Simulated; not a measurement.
## Monolayer T-CdBr2, strain +3 %: surface electronic structure

How far below the vacuum do the levels of monolayer T-CdBr2, strain +3 % lie, and where along the normal do they sit? Spin–orbit coupling is left out of the bands unless a step names it.

Program: an electronic-structure code. Level of theory: DFT, PBEsol, plane-wave PAW, scalar-relativistic; PAW set soft_1. Results are calculated unless marked as measured.

## 1. Set-up

The cell holds 3 atoms: 2 Br and 1 Cd. Its edges and angles: a = 4.069 Å, b = 4.069 Å, c = 18.112 Å, α = 90.0°, β = 90.0°, γ = 120.0°. It derives from CdBr2. How the cell was made: sheets cut from a layered crystal; 1 sheet; biaxial strain (%): 3. Regions: L1, 1 atom (1 Br); L2, 1 atom (1 Cd); L3, 1 atom (1 Br). Vacuum lies along c.

As a file:

```cif
data_structure
_symmetry_space_group_name_H-M 'P 1'
_symmetry_Int_Tables_number 1
_cell_length_a 4.0685
_cell_length_b 4.0685
_cell_length_c 18.1117
_cell_angle_alpha 90.000
_cell_angle_beta 90.000
_cell_angle_gamma 120.000
_cell_volume 259.63
loop_
_atom_site_label
_atom_site_type_symbol
_atom_site_fract_x
_atom_site_fract_y
_atom_site_fract_z
_atom_site_occupancy
Br1 Br 0.33333 0.66667 0.58590 1
Cd2 Cd 0.66667 0.33333 0.50000 1
Br3 Br 0.00000 0.00000 0.41410 1
```

## 2. Relaxation

Levels and vacuum steps follow bond lengths, so the atoms are relaxed first. A dispersion term is on.

input.yaml reads:

```yaml
crystal:
  lattice:
    - [4.0685, 0.0, 0.0]
    - [-2.03425, 3.5234243554, 0.0]
    - [0.0, 0.0, 18.1116666666]
  atoms:
    - { symbol: Br, position: [0.333333333, 0.666666667, 0.585902273] }
    - { symbol: Cd, position: [0.666666667, 0.333333333, 0.5] }
    - { symbol: Br, position: [0.0, 0.0, 0.414097727] }
kpoints:
  mp_grid: { grid: [6, 6, 1] }
scf:
  occupations: { method: fermi_dirac, width: 0.02 }
  n_extra_bands: 8
hamiltonian:
  xc: pbesol
  pseudopotentials: { kind: paw, paw: { folder: soft_1 }, xc_functional: pbe }
  dispersion: d3bj
output:
  forces: true
  write_potential: true
  volumetric_format: []
relax:
  f_tol: 0.03
  max_steps: 45
```

Command:

```console
> dft run input.yaml --threads 4 --pin off --max-ram 11264MiB --backend cpu --events-out ev --progress --plain --runs-dir out
```

Numbers of over 12 decimals in the logs are rounded to 6 here.

Log:

```text
scf.n_extra_bands = 8 over 17 filled bands (N_el = 34.0): the run solves 25 bands
Engine: dft, aarch64-unknown-linux-gnu
Pseudopotentials: kind: paw
Pseudopotential: Br, paw, valence charge 7, recommended cutoff 420 eV (normal), soft_1/Br.paw
Pseudopotential: Cd, paw, valence charge 20, recommended cutoff 420 eV (normal), soft_1/Cd.paw
Functional definition: PBEsol
  exchange = pbesol_x
  correlation = pbesol_c
Crystal: 3 atoms, lattice volume = 259.632 Å³
Basis set: ecut = 420 eV, 5077 PW (Γ), exchange–correlation on 60×60×250 points (8 copies of the dense FFT grid, shifted against one another)
Bands: 25, of which v1, the nominal top of the filled ones, is band 17 counted from 1 (16 counted from 0)
Symmetry: 12 space group operations
Space group: P-3m1 (ITA 164), of the structure as read, at distance tolerance 6.4e-5 Å
k-points: 7 of 36
Non-local potential: Br, projectors of the file, l = 0: 2, l = 1: 2, l = 2: 2
Non-local potential: Cd, projectors of the file, l = 0: 3, l = 1: 2, l = 2: 2, l = 3: 1
PAW form: soft (Blöchl's): semilocal exchange-correlation on the pseudo side does not see the compensation charge
PAW frozen core: Br, regenerated for the run's functional, and the local potential with it (the file was generated under x = pbe(κ = 0.804, μ = 0.219515), c = pbe(β = 0.066725))
PAW frozen core: Cd, regenerated for the run's functional, and the local potential with it (the file was generated under x = pbe(κ = 0.804, μ = 0.219515), c = pbe(β = 0.066725))
PAW one-centre angular grid: Br, 110 points (default); XC on 64 Gauss nodes
PAW one-centre angular grid: Cd, 590 points (default); XC on 64 Gauss nodes
Initial density: superposition of atomic densities (neutral atoms: chi_scale 0, normalization atom)
Initial wavefunctions: pseudopotential atomic-orbital guess
Functional: x = pbesol(κ = 0.804, μ = 0.123457), c = pbesol(β = 0.046)
SCF iter   1: F=—  HF=-13660.571912 eV  |F-HF|=—  |Δ(HF+E_count)|=         —  Δρ=1.51e-2  dr2=1.50e0  ethr=3.10e-3  ⟨swp⟩=7.3  Hψ=936  notcnv=0
preconditioner: auto → Resta (q_TF=auto, 1.944 Å⁻¹)  ε∞=1.9  [insulator: Δε(μ)=3.553 eV  Ē_g=12.517 eV  σ=0.020 eV  W_gap=1.00  n_scr=40 (ndim 8)  ℏωp=11.8 eV  f_vac=0.645  D(μ)=0.00/eV (n_scr^D=0)  ε∞_Penn≈1.9  vacuum switching on, ρ_ref=1.1e-2 e/Å³]
SCF iter   2: F=—  HF=-13660.112708 eV  |F-HF|=—  |Δ(HF+E_count)|=   4.59e-1  Δρ=7.27e-3  dr2=1.00e-1  ethr=3.10e-3  ⟨swp⟩=3.1  Hψ=390  notcnv=0  defer=12
SCF iter   3: F=—  HF=-13660.088038 eV  |F-HF|=—  |Δ(HF+E_count)|=   2.47e-2  Δρ=3.00e-3  dr2=1.97e-2  ethr=2.95e-4  ⟨swp⟩=2.1  Hψ=343  notcnv=0  defer=18
SCF iter   4: F=—  HF=-13660.084968 eV  |F-HF|=—  |Δ(HF+E_count)|=   3.07e-3  Δρ=6.79e-4  dr2=6.77e-4  ethr=5.80e-5  ⟨swp⟩=3.1  Hψ=273  notcnv=0  defer=18
SCF iter   5: F=—  HF=-13660.085021 eV  |F-HF|=—  |Δ(HF+E_count)|=   5.36e-5  Δρ=1.00e-4  dr2=1.71e-5  ethr=6.62e-8  ⟨swp⟩=11.7  Hψ=1419  notcnv=0
SCF iter   6: F=-13660.085028 eV  HF=-13660.085028 eV  |F-HF|=3.14e-8  |Δ(HF+E_count)|=   6.68e-6  Δρ=3.23e-5  dr2=2.15e-6  ethr=5.02e-8  ⟨swp⟩=11.0  Hψ=1413  notcnv=0
SCF 1 converged in 6 iterations: F = -13660.085028 eV  dr2 = 2.15e-6
  greatest PAW one-centre occupation: 1.000 electrons in one spin orbital (limit 2), on the Cd atom at site 1 (counted from 0), in its partial waves of l = 0
relax step   1: F+E_penalty+E_count = -13660.08502807 eV  Δ(F+E_penalty+E_count) = +0.000e0 eV  max|allowed force component| = 2.954e-1 eV/Å  Δτ_max = 0.0000 Å  (6 SCF iters, dr2 threshold 2.25e-5 eV, accepted)
Initial density: handed on by an earlier stage of this run
Initial wavefunctions: those handed on with the density
iter 1 solved again at ethr=2.42e-5 eV; its pass at ethr=3.10e-3 eV (dr2=8.24e-3 eV) is discarded
SCF iter   1: F=—  HF=-13660.093107 eV  |F-HF|=—  |Δ(HF+E_count)|=         —  Δρ=1.53e-3  dr2=9.65e-3  ethr=2.42e-5  ⟨swp⟩=2.0  Hψ=828  notcnv=0  defer=15
preconditioner: auto → Resta (q_TF=auto, 1.944 Å⁻¹)  ε∞=1.8  [insulator: Δε(μ)=3.316 eV  Ē_g=13.087 eV  σ=0.020 eV  W_gap=1.00  n_scr=40 (ndim 8)  ℏωp=11.8 eV  f_vac=0.660  D(μ)=0.00/eV (n_scr^D=0)  ε∞_Penn≈1.8  vacuum switching on, ρ_ref=1.2e-2 e/Å³]
SCF iter   2: F=—  HF=-13660.090483 eV  |F-HF|=—  |Δ(HF+E_count)|=   2.62e-3  Δρ=7.19e-4  dr2=1.17e-3  ethr=2.42e-5  ⟨swp⟩=2.3  Hψ=237  notcnv=0  defer=15
SCF iter   3: F=—  HF=-13660.090182 eV  |F-HF|=—  |Δ(HF+E_count)|=   3.00e-4  Δρ=2.08e-4  dr2=1.26e-4  ethr=3.44e-6  ⟨swp⟩=2.0  Hψ=251  notcnv=0  defer=15
SCF iter   4: F=—  HF=-13660.090175 eV  |F-HF|=—  |Δ(HF+E_count)|=   7.32e-6  Δρ=5.74e-5  dr2=7.50e-6  ethr=3.70e-7  ⟨swp⟩=2.3  Hψ=239  notcnv=0  defer=15
SCF iter   5: F=-13660.090176 eV  HF=-13660.090176 eV  |F-HF|=3.17e-8  |Δ(HF+E_count)|=   1.42e-6  Δρ=2.01e-5  dr2=8.64e-7  ethr=1.60e-8  ⟨swp⟩=11.0  Hψ=1227  notcnv=0
SCF 2 converged in 5 iterations: F = -13660.090176 eV  dr2 = 8.64e-7
  Residual-converged pass: ⟨swp⟩=1.1  Hψ=204  notcnv=0  max |occ|·‖R‖ = 7.0e-9 eV (tolerance 1.0e-8 eV)  dr2=8.64e-7  dr2_onsite=1.09e-7  max |Δocc| = 0.0e0
relax step   2: F+E_penalty+E_count = -13660.09017627 eV  Δ(F+E_penalty+E_count) = -5.148e-3 eV  max|allowed force component| = 2.613e-1 eV/Å  Δτ_max = 0.1051 Å  (5 SCF iters, dr2 threshold 5.45e-6 eV, accepted)
SCF iter   1: F=—  HF=-13660.103010 eV  |F-HF|=—  |Δ(HF+E_count)|=         —  Δρ=7.38e-4  dr2=2.09e-3  ethr=6.77e-5  ⟨swp⟩=4.6  Hψ=513  notcnv=0  defer=18
preconditioner: auto → Resta (q_TF=auto, 1.944 Å⁻¹)  ε∞=1.8  [insulator: Δε(μ)=3.278 eV  Ē_g=12.975 eV  σ=0.020 eV  W_gap=1.00  n_scr=40 (ndim 8)  ℏωp=11.8 eV  f_vac=0.654  D(μ)=0.00/eV (n_scr^D=0)  ε∞_Penn≈1.8  vacuum switching on, ρ_ref=1.2e-2 e/Å³]
SCF iter   2: F=—  HF=-13660.102368 eV  |F-HF|=—  |Δ(HF+E_count)|=   6.42e-4  Δρ=3.55e-4  dr2=2.77e-4  ethr=6.13e-6  ⟨swp⟩=2.0  Hψ=262  notcnv=0  defer=18
SCF iter   3: F=—  HF=-13660.102297 eV  |F-HF|=—  |Δ(HF+E_count)|=   7.14e-5  Δρ=1.04e-4  dr2=3.51e-5  ethr=8.16e-7  ⟨swp⟩=2.0  Hψ=248  notcnv=0  defer=18
SCF iter   4: F=-13660.102292 eV  HF=-13660.102293 eV  |F-HF|=3.16e-7  |Δ(HF+E_count)|=   4.16e-6  Δρ=2.70e-5  dr2=1.73e-6  ethr=1.26e-8  ⟨swp⟩=10.0  Hψ=1287  notcnv=0
SCF 3 converged in 4 iterations: F = -13660.102292 eV  dr2 = 1.73e-6
relax step   3: F+E_penalty+E_count = -13660.10229244 eV  Δ(F+E_penalty+E_count) = -1.212e-2 eV  max|allowed force component| = 2.183e-2 eV/Å  Δτ_max = 0.0513 Å  (4 SCF iters, dr2 threshold 4.27e-6 eV, accepted)
iter 1 solved again at ethr=5.09e-9 eV; its pass at ethr=3.10e-3 eV (dr2=1.73e-6 eV) is discarded
SCF iter   1: F=—  HF=-13660.102317 eV  |F-HF|=—  |Δ(HF+E_count)|=         —  Δρ=2.70e-5  dr2=1.73e-6  ethr=5.09e-9  ⟨swp⟩=1.0  Hψ=518  notcnv=0  defer=18
preconditioner: auto → Resta (q_TF=auto, 1.944 Å⁻¹)  ε∞=1.8  [insulator: Δε(μ)=3.267 eV  Ē_g=12.989 eV  σ=0.020 eV  W_gap=1.00  n_scr=40 (ndim 8)  ℏωp=11.8 eV  f_vac=0.654  D(μ)=0.00/eV (n_scr^D=0)  ε∞_Penn≈1.8  vacuum switching on, ρ_ref=1.2e-2 e/Å³]
SCF iter   2: F=—  HF=-13660.102293 eV  |F-HF|=—  |Δ(HF+E_count)|=   2.40e-5  Δρ=1.21e-5  dr2=3.25e-7  ethr=5.09e-9  ⟨swp⟩=2.7  Hψ=289  notcnv=0  defer=18
SCF iter   3: F=-13660.102293 eV  HF=-13660.102293 eV  |F-HF|=4.48e-8  |Δ(HF+E_count)|=   1.53e-7  Δρ=5.36e-6  dr2=7.81e-8  ethr=2.94e-10  ⟨swp⟩=9.1  Hψ=1031  notcnv=0
SCF 4 converged in 3 iterations: F = -13660.102293 eV  dr2 = 7.81e-8
relax step   4: F+E_penalty+E_count = -13660.10229301 eV  Δ(F+E_penalty+E_count) = -5.641e-7 eV  max|allowed force component| = 2.166e-2 eV/Å  Δτ_max = 0.0000 Å  (3 SCF iters, accepted)
NSCF: frozen V_eff on 7 k-points
the band table was solved once a step of the walk had ended and its energy, with any forces and stress, was formed, with the checks that follow a solve (1271 applications of the Hamiltonian). They found nothing against the state; the energy, forces and stress were not computed again (output.eigenvalues in the input reference)
WARN: The output density's exchange-correlation potential varies sharply where the density is thin. Do not read a vacuum level from v_tot or v_xc, or from such a field of the output density. On a cell that repeats whose density bears no net charge and no dipole along the vacuum's axis use v_es (v_loc + v_h of the components); under efield.dipole_correction with no amplitude use v_es + v_field, which holds any externa [...]
SCF converged after 3 iterations
Free energy (F): -13660.102293 eV
Harris-Foulkes:  -13660.102293 eV  (|F-HF|=4.48e-8)
Internal energy: -13660.102293 eV  (E = F + TS)
E sigma→0 (E₀):  -13660.102293 eV
Fermi energy:    -1.899406 eV
--- Per-component energies (eV) ---
  E_band       = -824.970944
  E_kinetic    = 702.441076
  E_local      = -17998.138119  (includes V_loc(G=0)·N_el)
  E_nonlocal   = 228.701535
  E_hartree    = 8611.735435
  E_xc         = -543.767852
  E_vxc        = -411.729605  (∫ρ·V_xc dr)
  E_paw        = -8569.116265  (= ΣΔE_a)
  E_vpaw       = -569.698206  (= ΣTr[D̂ρ^β])
  E_aug_tail   = 0.000324  (compensation charges beyond the density's cutoff)
  E_ewald      = 3907.979821
  E_disp       = -0.464751  (pairwise vdW)
  E_core_change = 0.526503  (= ΣΔE_core)
  E_smearing   = -0.000000  (= −TS)
  E_closure    = -0.000000  (closes the sum)
  Σ components = -13660.102293   (vs F -13660.102293, Δ=0.00e0)
--- Forces (eV/Å), atoms counted from 1 ---
  atom   1  Br     0.00000000    -0.00000000    -0.02166186
  atom   2  Cd    -0.00000000    -0.00000000     0.00000000
  atom   3  Br     0.00000000     0.00000000     0.02166186
  max |Σ_I F_I| component: 3.70e-17 eV/Å
--- Band table (eV; the first three rows and the last of 7) ---
  k-point 0: bands = [... 13 lower, -3.9875, -3.9875, -3.5637, -3.5637, -0.2877, 1.6747, 3.5004, 3.5665, ... 4 higher]
  k-point 1: bands = [... 13 lower, -4.2632, -4.0859, -3.9609, -3.5549, 0.3722, 2.4449, 3.3849, 3.8187, ... 4 higher]
  k-point 2: bands = [... 13 lower, -4.7291, -4.6536, -3.7811, -3.5847, 0.5628, 2.6116, 4.3955, 4.5306, ... 4 higher]
  k-point 6: bands = [... 13 lower, -5.6569, -5.2437, -3.8163, -3.8163, 0.9919, 4.2161, 4.2161, 5.3303, ... 4 higher]
--- Relaxed structure (4 steps of the walk, 4 accepted, 0 SCFs on fresh bases) ---
  F+E_penalty+E_count = -13660.10229301 eV   max|allowed force component| = 2.166e-2 eV/Å
  atoms:
    - { symbol: Br, position: [0.333333, 0.666667, 0.582932] }
    - { symbol: Cd, position: [0.666667, 0.333333, 0.5] }
    - { symbol: Br, position: [2.8251875165539094e-19, 5.650375033107821e-19, 0.417068] }
```

The job ended after 2.8 s (4 threads of Arm Neoverse V1, shared host; peak memory 0.52 GiB).

Relaxation path:

| step | energy less that of the first step (eV) | largest force component (eV/Å) |
| --- | --- | --- |
| 1 | 0.0000 | 0.2954 |
| 2 | -0.0051 | 0.2613 |
| 3 | -0.0173 | 0.0218 |
| 4 | -0.0173 | 0.0217 |

The run keeps the 12 symmetry operations that it works with, so distortions that break them were not tested.

The atoms that moved most (Å):

| atom | dx | dy | dz | length |
| --- | --- | --- | --- | --- |
| Br3 | 0.000 | 0.000 | 0.054 | 0.054 |
| Br1 | 0.000 | 0.000 | -0.054 | 0.054 |

The relaxed structure:

```xyz
3
Lattice="4.0685 0.0000 0.0000 -2.0343 3.5234 0.0000 0.0000 0.0000 18.1117" Properties=species:S:1:pos:R:3
Br    0.0000    2.3489   10.5579
Cd    2.0343    1.1745    9.0558
Br    0.0000    0.0000    7.5538
```

This step gave:

```
free energy                                                         : -13660.1023 eV
Fermi energy                                                        : -1.899 eV
symmetry operations                                                 : 12
gap on the k-mesh                                                   : 3.267 eV
ionisation potential, upper face                                    : 7.326 eV
upper vacuum level less the lowest empty level (Kohn–Sham affinity) : 4.059 eV
ionisation potential, lower face                                    : 7.326 eV
```

The relaxation ends 5.8 meV an atom lower, with a largest force component of 0.022 eV/Å.

## 3. Layer-resolved bands, DOS and potential

The main run: bands along the zone's path, the projected DOS and the planar potential.

input.yaml reads:

```yaml
crystal:
  lattice:
    - [4.0685000001, 0.0, 0.0]
    - [-2.03425, 3.5234243553, 0.0]
    - [0.0, 0.0, 18.1116666666]
  atoms:
    - { symbol: Br, position: [0.3333333333, 0.6666666667, 0.5829320105] }
    - { symbol: Cd, position: [0.6666666667, 0.3333333333, 0.5] }
    - { symbol: Br, position: [0.0, 0.0, 0.4170679895] }
kpoints:
  mp_grid: { grid: [6, 6, 1] }
scf:
  occupations: { method: fermi_dirac, width: 0.02 }
  n_extra_bands: 8
hamiltonian:
  xc: pbesol
  pseudopotentials: { kind: paw, paw: { folder: soft_1 }, xc_functional: pbe }
output:
  forces: true
  write_potential: true
  volumetric_format: []
  dos:
    projected: true
    de: 0.05
    e_range: [-30, 12]
    method: { smearing: { sigma: 0.12, scheme: gaussian } }
  eigenstates:
    kpoints:
      - [0.33333333, 0.33333333, 0.0]
      - [0.31666667, 0.31666667, 0.0]
      - [0.3, 0.3, 0.0]
      - [0.28333333, 0.28333333, 0.0]
      - [0.26666667, 0.26666667, 0.0]
      - [0.25, 0.25, 0.0]
      # [... 40 more points ...]
      - [0.36666667, 0.26666667, 0.0]
      - [0.35, 0.3, 0.0]
    e_range: [-8.0, 6.0]
    unfold:
      supercell_matrix: [[1, 0, 0], [0, 1, 0], [0, 0, 1]]
      layers:
        axis: 3
        edges: [0.196216, 0.437801, 0.466872, 0.533128, 0.562199, 0.803784]
```

Log:

```text
[...]
Crystal: 3 atoms, lattice volume = 259.632 Å³
Basis set: ecut = 420 eV, 5077 PW (Γ), exchange–correlation on 60×60×250 points (8 copies of the dense FFT grid, shifted against one another)
Bands: 25, of which v1, the nominal top of the filled ones, is band 17 counted from 1 (16 counted from 0)
Symmetry: 12 space group operations
[...]
k-points: 7 of 36
[...]
SCF iter   1: F=—  HF=-13660.109352 eV  |F-HF|=—  |Δ(HF+E_count)|=         —  Δρ=1.50e-2  dr2=1.43e0  ethr=3.10e-3  ⟨swp⟩=7.7  Hψ=967  notcnv=0
[...]
SCF iter   7: F=-13659.637542 eV  HF=-13659.637542 eV  |F-HF|=3.68e-8  |Δ(HF+E_count)|=   5.97e-7  Δρ=4.05e-6  dr2=2.60e-8  ethr=2.94e-10  ⟨swp⟩=15.4  Hψ=1503  notcnv=0
SCF 1 converged in 7 iterations: F = -13659.637542 eV  dr2 = 2.60e-8
[...]
NSCF: frozen V_eff on 48 k-points
[...]
SCF converged after 7 iterations
Free energy (F): -13659.637542 eV
[...]
Internal energy: -13659.637542 eV  (E = F + TS)
E sigma→0 (E₀):  -13659.637542 eV
Fermi energy:    -1.899192 eV
[...]
--- Forces (eV/Å), atoms counted from 1 ---
  atom   1  Br    -0.00000000    -0.00000000     0.00900644
  atom   2  Cd     0.00000000     0.00000000     0.00000000
  atom   3  Br     0.00000000     0.00000000    -0.00900644
  max |Σ_I F_I| component: 1.85e-17 eV/Å
--- Band table (eV; the first three rows and the last of 7) ---
  k-point 0: bands = [... 13 lower, -3.9873, -3.9873, -3.5634, -3.5634, -0.2875, 1.6747, 3.5004, 3.5664, ... 4 higher]
  k-point 1: bands = [... 13 lower, -4.2629, -4.0857, -3.9607, -3.5547, 0.3724, 2.4450, 3.3850, 3.8186, ... 4 higher]
  k-point 2: bands = [... 13 lower, -4.7288, -4.6534, -3.7809, -3.5845, 0.5630, 2.6118, 4.3956, 4.5306, ... 4 higher]
  k-point 6: bands = [... 13 lower, -5.6567, -5.2434, -3.8161, -3.8161, 0.9922, 4.2163, 4.2163, 5.3305, ... 4 higher]
```

Wall time 3.9 s (4 threads); peak memory 0.53 GiB.

This step gave:

| Item | Value |
| --- | --- |
| free energy | -13659.6375 eV |
| zero of energy | valence-band maximum |
| share of occupied states in no projected shell | 0.0077 of the occupied states in the window |

A(k,E), total over k along the path and E. Zero: valence-band maximum.

Ten even steps from '0' (0.02 eV⁻¹) to '9' (4.17 eV⁻¹), each cell a mean:
```
222222221000000001110000001222
000000112210000222222222221000
000000000122222100000001000000
000000000001110000000000000000
000000000000000000000000000000
000000000000000000000000000000
000000000000000000000000000000
000000000000000000000000000000
000000000011111100000000000000
333333334567776444444445443333
444445677799999975433322334444
111233335642223556654333222111
233323553100000123234444444332
655554210000000001231111123456
333221000011111000012322233333
111111222222222222221112211111
322222110000000000122233333333
000000000000000000000000000000
000000000000000000000000000000
000000000000000000000000000000
000000000000000000000000000000
000000000000000000000000000000
```
Columns: k along the path (Å⁻¹) from 0 to 2.44; rows upwards: E (eV) from -6.04 to 4.65.

A(k,E), top over k along the path and E. Zero: valence-band maximum.

Ten even steps from '_' (0.01 eV⁻¹) to '@' (1.44 eV⁻¹), each cell a mean:
```
................____________________..______________........
______________......__________........................______
__________________..............____________________________
________________________..__________________________________
____________________________________________________________
____________________________________________________________
____________________________________________________________
____________________________________________________________
__________________................__________________________
::::::----------==++**######**++====================----::::
==========++****####@@@@@@@@@@@@##++==----::::::::----======
......::--------++**==::::::--++++****++==----::::::........
::------::--==++--..__________..::--::----============----::
++++========::..__________________..::::............::--++++
::::::::....__________________________..::::::::::::----::::
..............::::::..........::::::........................
::::::::......______________________......::::::::::::::::::
____________________________________________________________
____________________________________________________________
____________________________________________________________
____________________________________________________________
____________________________________________________________
```
Columns: k along the path (Å⁻¹) from 0 to 2.44; rows upwards: E (eV) from -6.04 to 4.65.

(Part 1 of 2 ends here.)

[Logs are printed without paths, hosts, clocks, repeated set-up lines and the standing remarks that a program may print on its own settings, such as how far it seeks lower states.]

[Hosts, paths, dates, database ids (printed as entryN), source tags and the programs' standing remarks are cut or masked in the printed files.]

[Maps of the electrostatic potential energy from the program leave out the sawtooth potential of an applied field or a dipole correction, so their vacuum need not be flat; work functions include it.]
